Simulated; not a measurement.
# Screening in GaP (P6_3mc)

Wanted: ε∞ of GaP (P6_3mc) from perturbation theory, a sum over states and the RPA step of G0W0, with cost.

Program: an electronic-structure code. Level of theory: linear response on r2SCAN, plane waves, PAW. Results are calculated unless marked as measured.

Most raw output is cut from this account.

### 1. Starting point

It takes space group P6_3mc (No. 186, hexagonal). The conventional cell has a = 3.842 Å, b = 3.842 Å, c = 6.333 Å, α = 90.00°, β = 90.00°, γ = 120.00°. Nearest to Ga lie 4 P at 2.36 to 2.37 Å. Nearest to P lie 4 Ga at 2.36 to 2.37 Å. Farther neighbours are not listed.

The cell and positions are those that the Materials Project relaxed with its own functionals (PBE, PBE+U or r2SCAN), kept fixed. This is not the form that GaP usually takes at ambient conditions.

### 2. Response to a homogeneous field

ε∞ sets how strongly the crystal screens. Perturbation theory gives it with local fields and without a sum over empty bands.

This step: dielectric response by perturbation theory, r2SCAN, plane waves, PAW; PAW set soft_1.

Contents of input.yaml:

```yaml
crystal:
  lattice:
    - [3.8417188846, 0.0, 0.0]
    - [-1.9208594423, 3.3270261483, 0.0]
    - [0.0, 0.0, 6.33293273]
  atoms:
    - { symbol: Ga, position: [0.66666667, 0.33333333, 0.50005449] }
    - { symbol: Ga, position: [0.33333333, 0.66666667, 5.449e-05] }
    - { symbol: P, position: [0.66666667, 0.33333333, 0.87394551] }
    - { symbol: P, position: [0.33333333, 0.66666667, 0.37394551] }
kpoints:
  mp_grid: { grid: [6, 6, 4] }
hamiltonian:
  xc: r2scan
  pseudopotentials: { kind: paw, paw: { folder: soft_1 } }
scf:
  occupations: { method: fixed }
dielectric: {}
```

Started as:

```console
dft run input.yaml --threads 3 --pin off --max-ram 92160MiB --backend cuda --events-out ev --progress --plain --runs-dir out --devices 1 --max-vram 13GiB
```

Run time: 73 s. Hardware: 1 × NVIDIA H100 80GB HBM3 (shared by 6 runs) with 3 threads of AMD EPYC 7R13 (Zen 3), shared host; peak memory 2.5 GiB; 90 s of CPU time.

Numbers from this step:

```
stated error of ε∞ : 0.04
```

One over ε∞ averages 0.11, well under the quarter of exact exchange in PBE0, which by this rule of thumb may open the gap too far.

High-frequency dielectric tensor:

```
9.04 0.00 0.00
0.00 9.04 0.00
0.00 0.00 9.42
```

Born effective charge (e), principal values of the symmetric part by kind of site:

```csv
atom,atoms with these values,low,middle,high,mean
Ga1,2,2.04,2.04,2.20,2.09
P3,2,-2.20,-2.04,-2.04,-2.09
```

In full for P3:

```
-2.04  0.00  0.00
 0.00 -2.04  0.00
 0.00  0.00 -2.20
```

### 3. Independent-particle spectrum

The independent-particle spectrum shows where the oscillator strength lies, before excitons and local fields.

This step: independent-particle optics on r2SCAN, plane waves, PAW; PAW set soft_1.

Changes to input.yaml since step 2:

```diff
@@ -11,3 +11,3 @@
 kpoints:
-  mp_grid: { grid: [6, 6, 4] }
+  mp_grid: { grid: [12, 12, 4] }
 hamiltonian:
@@ -17,2 +17,4 @@
   occupations: { method: fixed }
-dielectric: {}
+  n_extra_bands: 55
+output:
+  optics: { e_range: [0, 25], de: 0.1, sigma: 0.2 }
```

Wall time 1.9 min (1 × NVIDIA H100 80GB HBM3 (shared by 6 runs) with 3 threads); peak memory 1.9 GiB; 3.8 min of CPU time.

Numbers from this step:

```yaml
eps_infinity_without_local_fields_xx_yy_zz: 9.284, 9.284, 9.621
electrons_in_the_f_sum_xx_yy_zz: 19.30, 19.30, 19.33
bands_in_the_explicit_sum_the_static_value_is_completed_to_all_bands: 73
```

The sum gives ε∞ = 9.28 and 9.62 without local fields.

The ε₂ has structure finer than the step of the table below, so its rows give means over 1 eV, whole bins alone (the curve runs from 0 to 25 eV). Peaks (eV: height): xx=yy 4.4: 28.0; zz 4.5: 26.1, 5.5: 18.9.

Independent particles, no local fields, Gaussian width 0.2 eV. ε₂ against photon energy; means over each step:

```csv
photon energy (eV),xx=yy,zz
1,0,0
2,0.0569,0.0169
3,2.61,2.91
4,15.4,18.7
5,19.5,18.2
6,13.2,13.0
7,6.31,5.61
8,3.72,3.37
9,2.41,2.69
10,1.60,1.68
11,1.10,0.981
12,0.688,0.709
13,0.466,0.548
14,0.391,0.428
15,0.304,0.329
16,0.207,0.216
17,0.216,0.198
18,0.241,0.191
19,0.210,0.182
20,0.209,0.211
21,0.173,0.165
22,0.143,0.141
23,0.116,0.132
24,0.107,0.106
```

Independent particles, no local fields, Gaussian width 0.2 eV. The loss function by photon energy; read off at these points:

```csv
photon energy (eV),xx=yy,zz
2.0,5.7e-5,0
3.0,0.00689,0.00567
4.0,0.0186,0.0293
5.0,0.0618,0.0696
6.0,0.0639,0.0641
7.0,0.0896,0.0854
8.0,0.118,0.151
9.0,0.152,0.157
10.0,0.184,0.180
11.0,0.255,0.242
12.0,0.292,0.351
13.0,0.475,0.520
14.0,0.849,0.811
15.0,1.38,1.29
16.0,3.25,2.66
16.5,5.60,5.14
16.6,5.49,5.44
17.0,3.90,4.76
18.0,3.05,3.60
19.0,1.80,1.48
20.0,1.68,1.59
21.0,1.25,1.19
22.0,0.798,0.715
23.0,0.501,0.563
24.0,0.371,0.379
25.0,0.304,0.286
```

Independent particles, no local fields, Gaussian width 0.2 eV. Table of ε₁ by photon energy:

```csv
photon energy (eV),xx=yy,zz
0,9.25,9.58
1,9.63,10.0
2,11.2,11.7
3,16.3,17.6
4,22.3,17.0
5,-0.102,-1.12
6,-5.76,-6.44
7,-5.57,-5.83
8,-4.16,-3.30
9,-3.15,-3.12
10,-2.46,-2.55
11,-1.78,-1.77
12,-1.36,-1.23
13,-0.870,-0.865
14,-0.553,-0.589
15,-0.357,-0.382
16,-0.146,-0.186
17,0.0875,0.0369
18,0.144,0.130
19,0.264,0.290
20,0.288,0.303
21,0.339,0.343
22,0.408,0.427
23,0.469,0.470
24,0.525,0.515
25,0.567,0.561
```

### 4. RPA screening from the G0W0 run

Now the one-shot GW correction: screening in the RPA, then the self-energy of the levels asked for. This step takes PAW set soft_1 files.

This step: G0W0 on r2SCAN, plane waves, PAW; PAW set soft_1.

input.yaml, the sections that differ from step 3:

```yaml
kpoints:
  mp_grid: { grid: [6, 6, 4] }
scf:
  occupations: { method: fixed }
gw:
  n_empty_bands: 519
  ecut_chi: 200.0
  qp_bands: [v2, c2]
  qp_kpoints: band_edges
  screening: { model: contour_deformation }
# crystal, hamiltonian: as in step 3
# output: removed
```

Elapsed: 44 s, on 1 × NVIDIA H100 80GB HBM3 (shared by 6 runs) with 3 threads; peak memory 2.5 GiB; 74 s of CPU time.

Numbers from this step:

```yaml
bands_summed: 537
rpa_eps_infinity_on_this_mesh_eigenvalues: 8.672, 9.370, 9.370
plane_waves_in_the_screening_matrix: 549
g0w0_gap_on_the_mesh: 2.314 eV
k_of_the_valence_top: 0, 0, 0
k_of_the_conduction_bottom: 0, 0, 0
starting_gap_on_the_mesh: 1.738 eV
least_direct_g0w0_gap_on_the_computed_points: 2.314 eV
```

The gap on the mesh goes from 1.74 eV to 2.31 eV, a correction of +0.58 eV. Between the two edge states, bare exchange in place of the xc potential would open the gap by 5.60 eV, and correlation takes back 5.02 eV.

Mean over the mesh in bins of 0.25 1/Å. Static inverse dielectric function, diagonal against length of q+G:

```csv
length of q+G (Å⁻¹),"static inverse dielectric function, diagonal"
0.30,0.152
0.53,0.197
0.79,0.269
1.03,0.341
1.26,0.414
1.51,0.487
1.76,0.553
2.01,0.617
2.25,0.672
2.50,0.721
2.77,0.764
3.01,0.799
3.26,0.831
3.51,0.860
3.75,0.885
4.00,0.907
4.25,0.925
4.50,0.939
4.75,0.950
5.00,0.959
5.25,0.966
5.50,0.971
5.75,0.976
6.00,0.980
6.25,0.984
6.50,0.987
6.75,0.989
7.00,0.991
7.19,0.992
```

### 5. The values together

Times are wall times on 1 × NVIDIA H100 80GB HBM3 (shared by 6 runs) with 3 threads of AMD EPYC 7R13 (Zen 3), shared host, good to a factor of about two.

```csv
method,mesh,"ε∞, low",middle,high,mean,time
perturbation theory (local fields and xc kernel),6×6×4 (response on 600 points),9.04,9.04,9.42,9.17,73 s
sum over states (no local fields),12×12×4,9.28,9.28,9.62,9.40,1.9 min
"RPA with local fields, on the GW mesh",6×6×4,8.67,9.37,9.37,9.14,44 s
```

### 6. What came out

* perturbation theory (local fields and xc kernel): 9.04, 9.04, 9.42
* sum over states (no local fields): 9.28, 9.28, 9.62
* RPA with local fields, on the GW mesh: 8.67, 9.37, 9.37

What this shows: Mean Born effective charge: Ga1 2.09, P3 -2.09 e. The ε₂ (xx=yy) has its highest peak at 4.4 eV. The loss function (xx=yy) has its highest peak at 16.5 eV. The sum without local fields gives 9.40 in the mean against 9.17 by perturbation theory; local fields lower ε∞ and the xc kernel gives part of it back, though the sum also carries the error of its own mesh. The RPA values on the 6×6×4 mesh average 1.00 times those of perturbation theory (means 9.14 and 9.17). Without the xc kernel RPA should lie a little lower; here the means agree. r2SCAN usually puts the gap too low, which tends to raise ε∞. Ions are clamped, so the lattice part of the static constant is not in these numbers.

[Paths, hosts, dates, memory and timing lines, banners, echoed tables and standing remarks are left out of the program output.]

[Logs are printed without paths, hosts, clocks, repeated set-up lines and the standing remarks that a program may print on its own settings, such as how far it seeks lower states.]

[Runs of the session that timed out or met a known fault of the program may be left out.]

[Cells called generated may have been cut or substituted from an entry of the Crystallography Open Database or the Materials Project.]

[Hosts, paths, dates, database ids (printed as entryN), source tags and the programs' standing remarks are cut or masked in the printed files.]
